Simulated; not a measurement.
# MgF2 (P4_2/mnm): Ni_Mg, q = 0, part 2 of 2

Wanted: the geometry of Ni_Mg at charge 0 in MgF2 (P4_2/mnm), and the states that it brings. We take a cell of 72 host atoms with 1 Mg taken out and 1 Ni put in.

Plane-wave PAW DFT, PBEsol; relaxation and single points of a defect supercell.

So far: Set-up; Relaxing the atoms, PBEsol.

## 3. Single point on the relaxed structure

Level of this step: plane-wave PAW DFT, PBEsol; single point of a neutral defect supercell on the structure relaxed with PBEsol; PAW set soft_1.

The relaxed structure is kept and the sampling changed to a 2×2×2 shifted mesh. This run also reports how far each state near the gap is spread, and the spin density at the nuclei.

The sampling is now a 2×2×2 shifted mesh.

q0_M2.point/input.yaml reads:

```yaml
crystal:
  checkpoint: "../q0_M2.relax.run"
  host: checkpoint
basis:
  ecutwfc: 420
  xc_grid: 2
hamiltonian:
  xc: pbesol
  pseudopotentials: { kind: paw, paw: { folder: soft_1 }, xc_functional: pbe }
kpoints:
  mp_grid: { grid: [2, 2, 2], shift: [0.5, 0.5, 0.5] }
magnetization:
  spin_polarized: true
  initial_magnetization: 2
  spin_locking: { lock_magnetization: hard }
scf:
  occupations: { method: fermi_dirac, width: 0.01 }
  max_iter: 80
output:
  forces: true
  eigenvalues: true
  charged_corrections:
    epsilon: [2.03, 2.03, 2.06]
    static_epsilon: [5.73, 5.73, 4.84]
    defect_position: [0.5, 0.5, 0.666667]
  eigenstates: { localisation: true }
  populations: true
  efg: {}
  band_densities: [{ bands: [v1, v1] }, { bands: [c1, c1] }]
  write_density: true
  write_potential: true
  volumetric_format: npy
  elf: true
checkpoint:
  read: "../q0_M2.relax.run"
  write: "../q0_M2.point.run"
  compress: false
  write_wavefunctions: false
  write_every: 100000
```

Started as:

```console
dft run input.yaml --threads 4 --pin off --max-ram 15073MiB --backend cpu --events-out ev --progress --plain --runs-dir out
```

Numbers of over 12 decimals in the logs are rounded to 6 here.

What it wrote:

```text
[...]
crystal.checkpoint: the structure is that of <dir>, a `relax` run, at its step 4: its result, under pbesol at a charge of 0 e; 72 atoms read, 1 with a starting moment; crystal.structure_sha256 for this input is
[...]
Crystal: 72 atoms, lattice volume = 791.292 Å³
Basis set: ecut = 420 eV, 15483 PW (Γ), exchange–correlation on 128×128×128 points (8 copies of the dense FFT grid, shifted against one another)
Bands: 365, of which v1, the nominal top of the filled ones, is band 292 counted from 1 (291 counted from 0)
Symmetry: 1 space group operations
[...]
k-points: 4 of 8 (time reversal used)
[...]
Stability of the state it starts from, as read at its close in the collinear treatment: not read negative (Ritz values of 1 − χ₀K, real part plus size of imaginary part, from 1.1 to 1.3, by its mixing steps under no symmetry); [...]
Starting moments: Σ|m| = 2 μB on 1 of 72 sites; this step starts from the density that it was given
[...]
iter 1 solved again at ethr=9.34e-9 eV; its pass at ethr=3.10e-3 eV (dr2=5.45e-5 eV) is discarded
[...]
SCF iter   3: F=-88317.926886 eV  HF=-88317.926886 eV  |F-HF|=4.29e-8  |Δ(HF+E_count)|=   9.94e-7  Δρ=2.85e-6 (↑1.92e-6 ↓2.85e-6)  dr2=8.17e-8  dr2_m=5.07e-9  M=2.000 μB ∫|m|=2.085 μB  ethr=1.71e-11  ⟨swp⟩=8.8  Hψ=19599  notcnv=0
SCF 1 converged in 3 iterations: F = -88317.926886 eV  dr2 = 8.17e-8
[...]
SCF converged after 3 iterations
Magnetization: 2.0000 μB (293.0000 up, 291.0000 down)
Absolute magnetization: 2.0803 μB (∫|ρ↑−ρ↓|, with the PAW one-centre terms)
[...]
Per-site moments (μB) at R_I (Å): [(-2.4659854766268086e-6, 0.821302), (9.79518325660382e-7, 0.821113), (4.478282211475416e-5, 0.820960), [... 69 left out ...]
Free energy (F): -88317.926886 eV
[...]
Internal energy: -88317.926886 eV  (E = F + TS)
E sigma→0 (E₀):  -88317.926886 eV
Fermi energy:    5.784210 (↑ 6.951038, ↓ 5.784210) eV
[...]
--- Forces (eV/Å), atoms counted from 1 ---
  atom   1  Mg    -0.00049680    -0.00106346    -0.00024884
  atom   2  Mg     0.00102264    -0.00036046    -0.00059052
  [... 12 atoms left out ...]
  atom  15  F      0.00186680     0.00124503     0.00012780
  [... 12 atoms left out ...]
  atom  28  F     -0.00023610     0.00021537    -0.00028128
  [... 5 atoms left out ...]
  atom  34  F     -0.00042445     0.00013035     0.00061699
  atom  35  F     -0.00034925     0.00037369     0.00067808
  [... 12 atoms left out ...]
  atom  48  F      0.00025468    -0.00062950    -0.00118335
  [... 5 atoms left out ...]
  atom  54  F      0.00052254     0.00033630     0.00035068
  [... 1 atom left out ...]
  atom  56  Mg     0.00011570    -0.00094109     0.00000939
  [... 5 atoms left out ...]
  atom  62  Mg    -0.00037063     0.00127017    -0.00055916
  [... 5 atoms left out ...]
  atom  68  Ni     0.00000191     0.00008069    -0.00011211
  [... 2 atoms left out ...]
  atom  71  F     -0.00158076    -0.00096818    -0.00069353
  [... 1 atom left out ...]
  max |Σ_I F_I| component: 3.33e-5 eV/Å
--- PAW observables at the nuclei: V_zz in 10²¹ V/m², potentials from the cell's mean, atoms counted from 1 ---
  [... 28 lines on atoms farther from the defect left out ...]
  atom  15  F  V_zz =    +7.233429   η = 0.9504   by run symmetry: allowed
            electrostatic potential = -735.464647 V   contact ρ = 3115.174433 e/Å³   contact ρ_s (e/Å³): all electrons +0.459099, valence +0.562635
  [... 24 lines on atoms farther from the defect left out ...]
  atom  28  F  V_zz =    -7.072793   η = 0.7854   by run symmetry: allowed
[...]
atom  34  F  V_zz =    -7.073996   η = 0.7855   by run symmetry: allowed
[...]
atom  35  F  V_zz =    -5.075724   η = 0.3444   by run symmetry: allowed
[...]
atom  48  F  V_zz =    -7.073404   η = 0.7861   by run symmetry: allowed
[...]
atom  54  F  V_zz =    -7.073158   η = 0.7851   by run symmetry: allowed
[...]
atom  56  Mg V_zz =    +0.694933   η = 0.3525   by run symmetry: allowed
[...]
atom  62  Mg V_zz =    +0.695129   η = 0.3521   by run symmetry: allowed
[...]
atom  68  Ni V_zz =    +1.453481   η = 0.5644   by run symmetry: allowed
[...]
atom  71  F  V_zz =    +7.234976   η = 0.9503   by run symmetry: allowed
[...]
--- Band table (eV; the first three rows and the last of 8) ---
[...]
[... further k-points left out ...]
--- Löwdin populations: 72 sites ---
  site symbol       q [e]    m [muB]
     0     Mg      8.3442    -0.0000
     1     Mg      8.3441    -0.0000
  [... 12 atoms left out ...]
    14      F      7.7124     0.0563
  [... 12 atoms left out ...]
    27      F      7.7126     0.0583
  [... 5 atoms left out ...]
    33      F      7.7125     0.0583
    34      F      7.7766     0.0000
  [... 12 atoms left out ...]
    47      F      7.7126     0.0583
  [... 5 atoms left out ...]
    53      F      7.7126     0.0583
  [... 1 atom left out ...]
    55     Mg      8.3445    -0.0001
  [... 5 atoms left out ...]
    61     Mg      8.3445    -0.0001
  [... 5 atoms left out ...]
    67     Ni     16.7290     1.6451
  [... 2 atoms left out ...]
    70      F      7.7124     0.0563
  [... 1 atom left out ...]
  spilling = 0.004241 (of n_electrons = 584.000000)
--- Band densities, each state counted as filled ---
  window                                       electrons  max residual (eV)  cut levels
  bands: [v1, v1]                    1.000000 + 1.000000             8.3e-5           0
  bands: [c1, c1]                    1.000000 + 1.000000             6.6e-5           0
```

Run time: 2.8 min. Hardware: 4 threads of Arm Neoverse V2, shared host; peak memory 5.4 GiB.

The column dr2 measures how far the density is from self-consistency, as an energy; F and HF (Harris–Foulkes) agree once it is small.

Under PBEsol at a 2×2×2 shifted mesh the largest force component on this structure is 0.00 eV/Å.

States next to the filling edge at the first k-point, on the run's own zero (eigenstates.tsv). The participation number counts the atoms that a state is spread over, of 72; bands count from 0.

```csv
spin,band,energy (eV),occupation,participation,largest share on,share
down,285,1.972,1.00,33.0,F51,0.05
down,286,1.979,1.00,44.9,F3,0.03
down,287,2.186,1.00,48.4,F10,0.02
down,288,4.756,1.00,1.2,Ni68,0.91
down,289,4.830,1.00,1.3,Ni68,0.88
down,290,4.914,1.00,1.3,Ni68,0.89
down,291,6.654,0.00,1.5,Ni68,0.82
down,292,6.730,0.00,1.5,Ni68,0.82
down,293,9.727,0.00,70.2,Ni68,0.02
down,294,10.912,0.00,50.7,Ni68,0.05
down,295,10.997,0.00,56.2,F47,0.02
up,287,2.180,1.00,48.0,F10,0.02
up,288,3.710,1.00,1.3,Ni68,0.89
up,289,3.819,1.00,1.4,Ni68,0.85
up,290,3.893,1.00,1.4,Ni68,0.85
up,291,4.132,1.00,2.1,Ni68,0.67
up,292,4.193,1.00,2.1,Ni68,0.68
up,293,9.710,0.00,69.4,Ni68,0.03
up,294,10.874,0.00,47.4,Ni68,0.06
up,295,10.992,0.00,56.2,F21,0.02
up,296,11.060,0.00,63.3,F3,0.03
up,297,11.905,0.00,48.9,Ni68,0.06
```

Under PBEsol at the first k-point of a 2×2×2 shifted mesh, the highest filled state is spin down, spread over 1 of 72 atoms, and the lowest empty one, 1.74 eV above it, is spin down, spread over 1 of 72 atoms.

Valence electrons by atom (Löwdin), nearest atoms first, with the excess over far atoms of the same element, which can also hold differences between inequivalent host sites (the log counts sites from 0):

```csv
atom,distance from the centre (Å),electrons,excess
Ni68,0.00,16.729,-
F15,1.99,7.712,-0.064
F71,1.99,7.712,-0.064
F54,2.01,7.713,-0.064
F34,2.01,7.713,-0.064
F48,2.01,7.713,-0.064
F28,2.01,7.713,-0.064
Mg56,3.06,8.345,0.000
```

The largest moments in the atoms' spheres: Ni68 1.65, F54 0.05, F34 0.05, F28 0.05, F48 0.05, F15 0.04 μB.

Isotropic hyperfine couplings from the contact spin densities (Fermi contact term with core polarisation, no dipolar part), the largest:

```csv
atom,isotope,distance from the centre (Å),contact spin density (e/Å³),A (MHz)
F71,19F,1.99,0.459,143.1
F15,19F,1.99,0.459,143.1
F48,19F,2.01,0.412,128.4
F34,19F,2.01,0.412,128.4
F54,19F,2.01,0.412,128.4
F28,19F,2.01,0.412,128.4
Ni68,61Ni,0.00,-2.51,74.4
F17,19F,4.56,0.0148,4.6
F69,19F,4.57,0.0148,4.6
F21,19F,4.67,0.00407,1.3
```

Spin density in the ab plane at fractional z = 0.667, through the centre, with atoms of Mg and F and Ni within 0.45 Å of it.

Values in e/Å³, 13 rows by 16 columns, each cell a mean:
```
0.0 0.0 0.0 0.0 0.0 0.0 0.0 0.0 0.0 0.0 0.0 0.0 0.0 0.0 0.0 0.0
0.0 0.0 0.0 0.0 0.0 0.0 0.0 0.0 0.0 0.0 0.0 0.0 0.0 0.0 0.0 0.0
0.0 0.0 0.0 0.0 0.0 0.0 0.0 0.0 0.0 0.0 0.0 0.0 0.0 0.0 0.0 0.0
0.0 0.0 0.0 0.0 0.0 0.0 0.0 0.0 0.0 0.0 0.0 0.0 0.0 0.0 0.0 0.0
0.0 0.0 0.0 0.0 0.0 0.0 0.0 0.0 0.0 0.0 0.1 0.0 0.0 0.0 0.0 0.0
0.0 0.0 0.0 0.0 0.0 0.0 0.0 0.2 0.6 0.1 0.0 0.0 0.0 0.0 0.0 0.0
0.0 0.0 0.0 0.0 0.0 0.0 0.0 1.6 2.8 0.1 0.0 0.0 0.0 0.0 0.0 0.0
0.0 0.0 0.0 0.0 0.0 0.0 0.0 0.2 0.1 0.0 0.0 0.0 0.0 0.0 0.0 0.0
0.0 0.0 0.0 0.0 0.0 0.1 0.0 0.0 0.0 0.0 0.0 0.0 0.0 0.0 0.0 0.0
0.0 0.0 0.0 0.0 0.0 0.0 0.0 0.0 0.0 0.0 0.0 0.0 0.0 0.0 0.0 0.0
0.0 0.0 0.0 0.0 0.0 0.0 0.0 0.0 0.0 0.0 0.0 0.0 0.0 0.0 0.0 0.0
0.0 0.0 0.0 0.0 0.0 0.0 0.0 0.0 0.0 0.0 0.0 0.0 0.0 0.0 0.0 0.0
0.0 0.0 0.0 0.0 0.0 0.0 0.0 0.0 0.0 0.0 0.0 0.0 0.0 0.0 0.0 0.0
```
Columns run along a (9.3 Å), rows up along b (9.3 Å). Atoms in or near the plane, at fractional coordinates: Mg at (0.00, 0.00), F at (0.35, 0.35), F at (0.15, 0.15), Mg at (0.00, 0.50), F at (0.35, 0.85), F at (0.15, 0.65), Mg at (0.50, 0.00), F at (0.85, 0.35), F at (0.65, 0.15), Ni at (0.50, 0.50), F at (0.85, 0.85), F at (0.65, 0.65).

Valence density in the ab plane at fractional z = 0.667, through the centre, with atoms of Mg and F and Ni within 0.45 Å of it. It is the smooth field of the valence electrons, not physical close to the nuclei.

Values in e/Å³, 13 rows by 16 columns, each cell a mean:
```
 6  0  0  0  0  0  0  4  6  0  0  0  0  0  0  3
 0  0  0  0  1  7  4  0  0  0  0  0  1  7  4  0
 0  0  0  0  1  4  2  0  0  0  0  0  1  4  2  0
 0  1  2  1  0  0  0  0  0  1  2  1  0  0  0  0
 0  2  9  3  0  0  0  0  0  2  9  3  0  0  0  0
 3  0  1  0  0  0  0  3  5  1  1  0  0  0  0  2
15  1  0  0  0  0  1 14 26  2  0  0  0  0  0  8
 1  0  0  0  0  3  1  1  2  0  0  0  0  3  1  1
 0  0  0  0  1  8  4  0  0  0  0  0  1  8  4  0
 0  0  0  0  0  1  1  0  0  0  0  0  0  1  1  0
 0  2  7  3  0  0  0  0  0  2  7  3  0  0  0  0
 0  1  5  2  0  0  0  0  0  1  5  2  0  0  0  0
12  1  0  0  0  0  0  7 11  1  0  0  0  0  0  6
```
Columns run along a (9.3 Å), rows up along b (9.3 Å). Atoms in or near the plane, at fractional coordinates: Mg at (0.00, 0.00), F at (0.35, 0.35), F at (0.15, 0.15), Mg at (0.00, 0.50), F at (0.35, 0.85), F at (0.15, 0.65), Mg at (0.50, 0.00), F at (0.85, 0.35), F at (0.65, 0.15), Ni at (0.50, 0.50), F at (0.85, 0.85), F at (0.65, 0.65).

ELF of down spins in the ab plane at fractional z = 0.667, through the centre, with atoms of Mg and F and Ni within 0.45 Å of it. It is the smooth field of the valence electrons, not physical close to the nuclei.

Ten even steps from '0' (0.01) to '9' (0.93), each cell a mean:
```
23000001331132300000133113
10000015786111000001578621
00000047878610000003887861
00000048768730000004876873
00000026888620000002788862
00244202676300024420267630
03688730111000268863011100
05876861000000487786100000
05876862000000387687200000
01688851000122158885100000
21156420001255113542000002
13001000002489621000000022
23000001221168521000133113
10000015775114210001577621
00000047878511100003787861
00000048768720000004876873
00000026888610000002788862
00244202576300024420267630
03688730111000368873011100
05877861000000587786100000
05876872000000587687200000
01688851000000168885100000
31156520000023115652000003
13001000000221300100000022
```
Columns run along a (9.3 Å), rows up along b (9.3 Å). Atoms in or near the plane, at fractional coordinates: Mg at (0.00, 0.00), F at (0.35, 0.35), F at (0.15, 0.15), Mg at (0.00, 0.50), F at (0.35, 0.85), F at (0.15, 0.65), Mg at (0.50, 0.00), F at (0.85, 0.35), F at (0.65, 0.15), Ni at (0.50, 0.50), F at (0.85, 0.85), F at (0.65, 0.65).

From the caveats of place-levels on the PBEsol run of this state at a 2×2×2 shifted mesh, each cut to its opening words:

- charge 0 (2 μB): flagged: stability check not made

## 4. What came out

* charge: 0
* total moment: 2.00 μB, locked in the input
* energy gained in the first finished relaxation of this state as set up: 0.79 eV, from the randomly displaced start
* largest displacement from the ideal sites: 0.01 Å
* neighbours of Ni68: F 1.99, F 1.99, F 2.01, F 2.01, F 2.01, F 2.01 Å
* move of Ni68 off its site: 0.00 Å
* highest filled state at the first k-point: spin down, spread over 1 of 72 atoms
* lowest empty state at the first k-point: 1.74 eV above it, spin down, spread over 1 of 72 atoms
* largest moment in an atom's sphere: 1.65 μB on Ni68
* largest contact hyperfine coupling: 143 MHz (19F, F71)

In words: At charge 0 the cell relaxes by 0.79 eV from its start (a figure that depends in part on that start) in its first finished relaxation; after the last one (PBEsol) atoms stand up to 0.01 Å from the ideal sites; at the first k-point the highest filled state is spread over 1 of 72 atoms and the lowest empty one lies 1.74 eV above it. place-levels (PBEsol) holds charge 0 at 2 μB (lowest) and 0 μB (1.26 eV over the lowest), and puts (+1/0) at 1.15 eV and (0/−1) at 6.05 eV above the valence top, with a gap of 6.89 eV. The energy fell by 0.789 eV from the randomly displaced start; against the sites as typed, F53 ends farthest off, by 0.01 Å, once the mean shift is taken out. Limits: PBEsol makes the gap too small and tends to spread out bound carriers.

[Logs are printed without paths, hosts, clocks, repeated set-up lines and the standing remarks that a program may print on its own settings, such as how far it seeks lower states.]

[Hosts, paths, dates, database ids (printed as entryN), source tags and the programs' standing remarks are cut or masked in the printed files.]

[A defect's name tells the site on which it was built; relaxed atoms can leave that site.]

[For some hosts the program warned that the k-mesh of the response run may be too coarse for force constants and the static dielectric constant; such warnings are not shown here.]
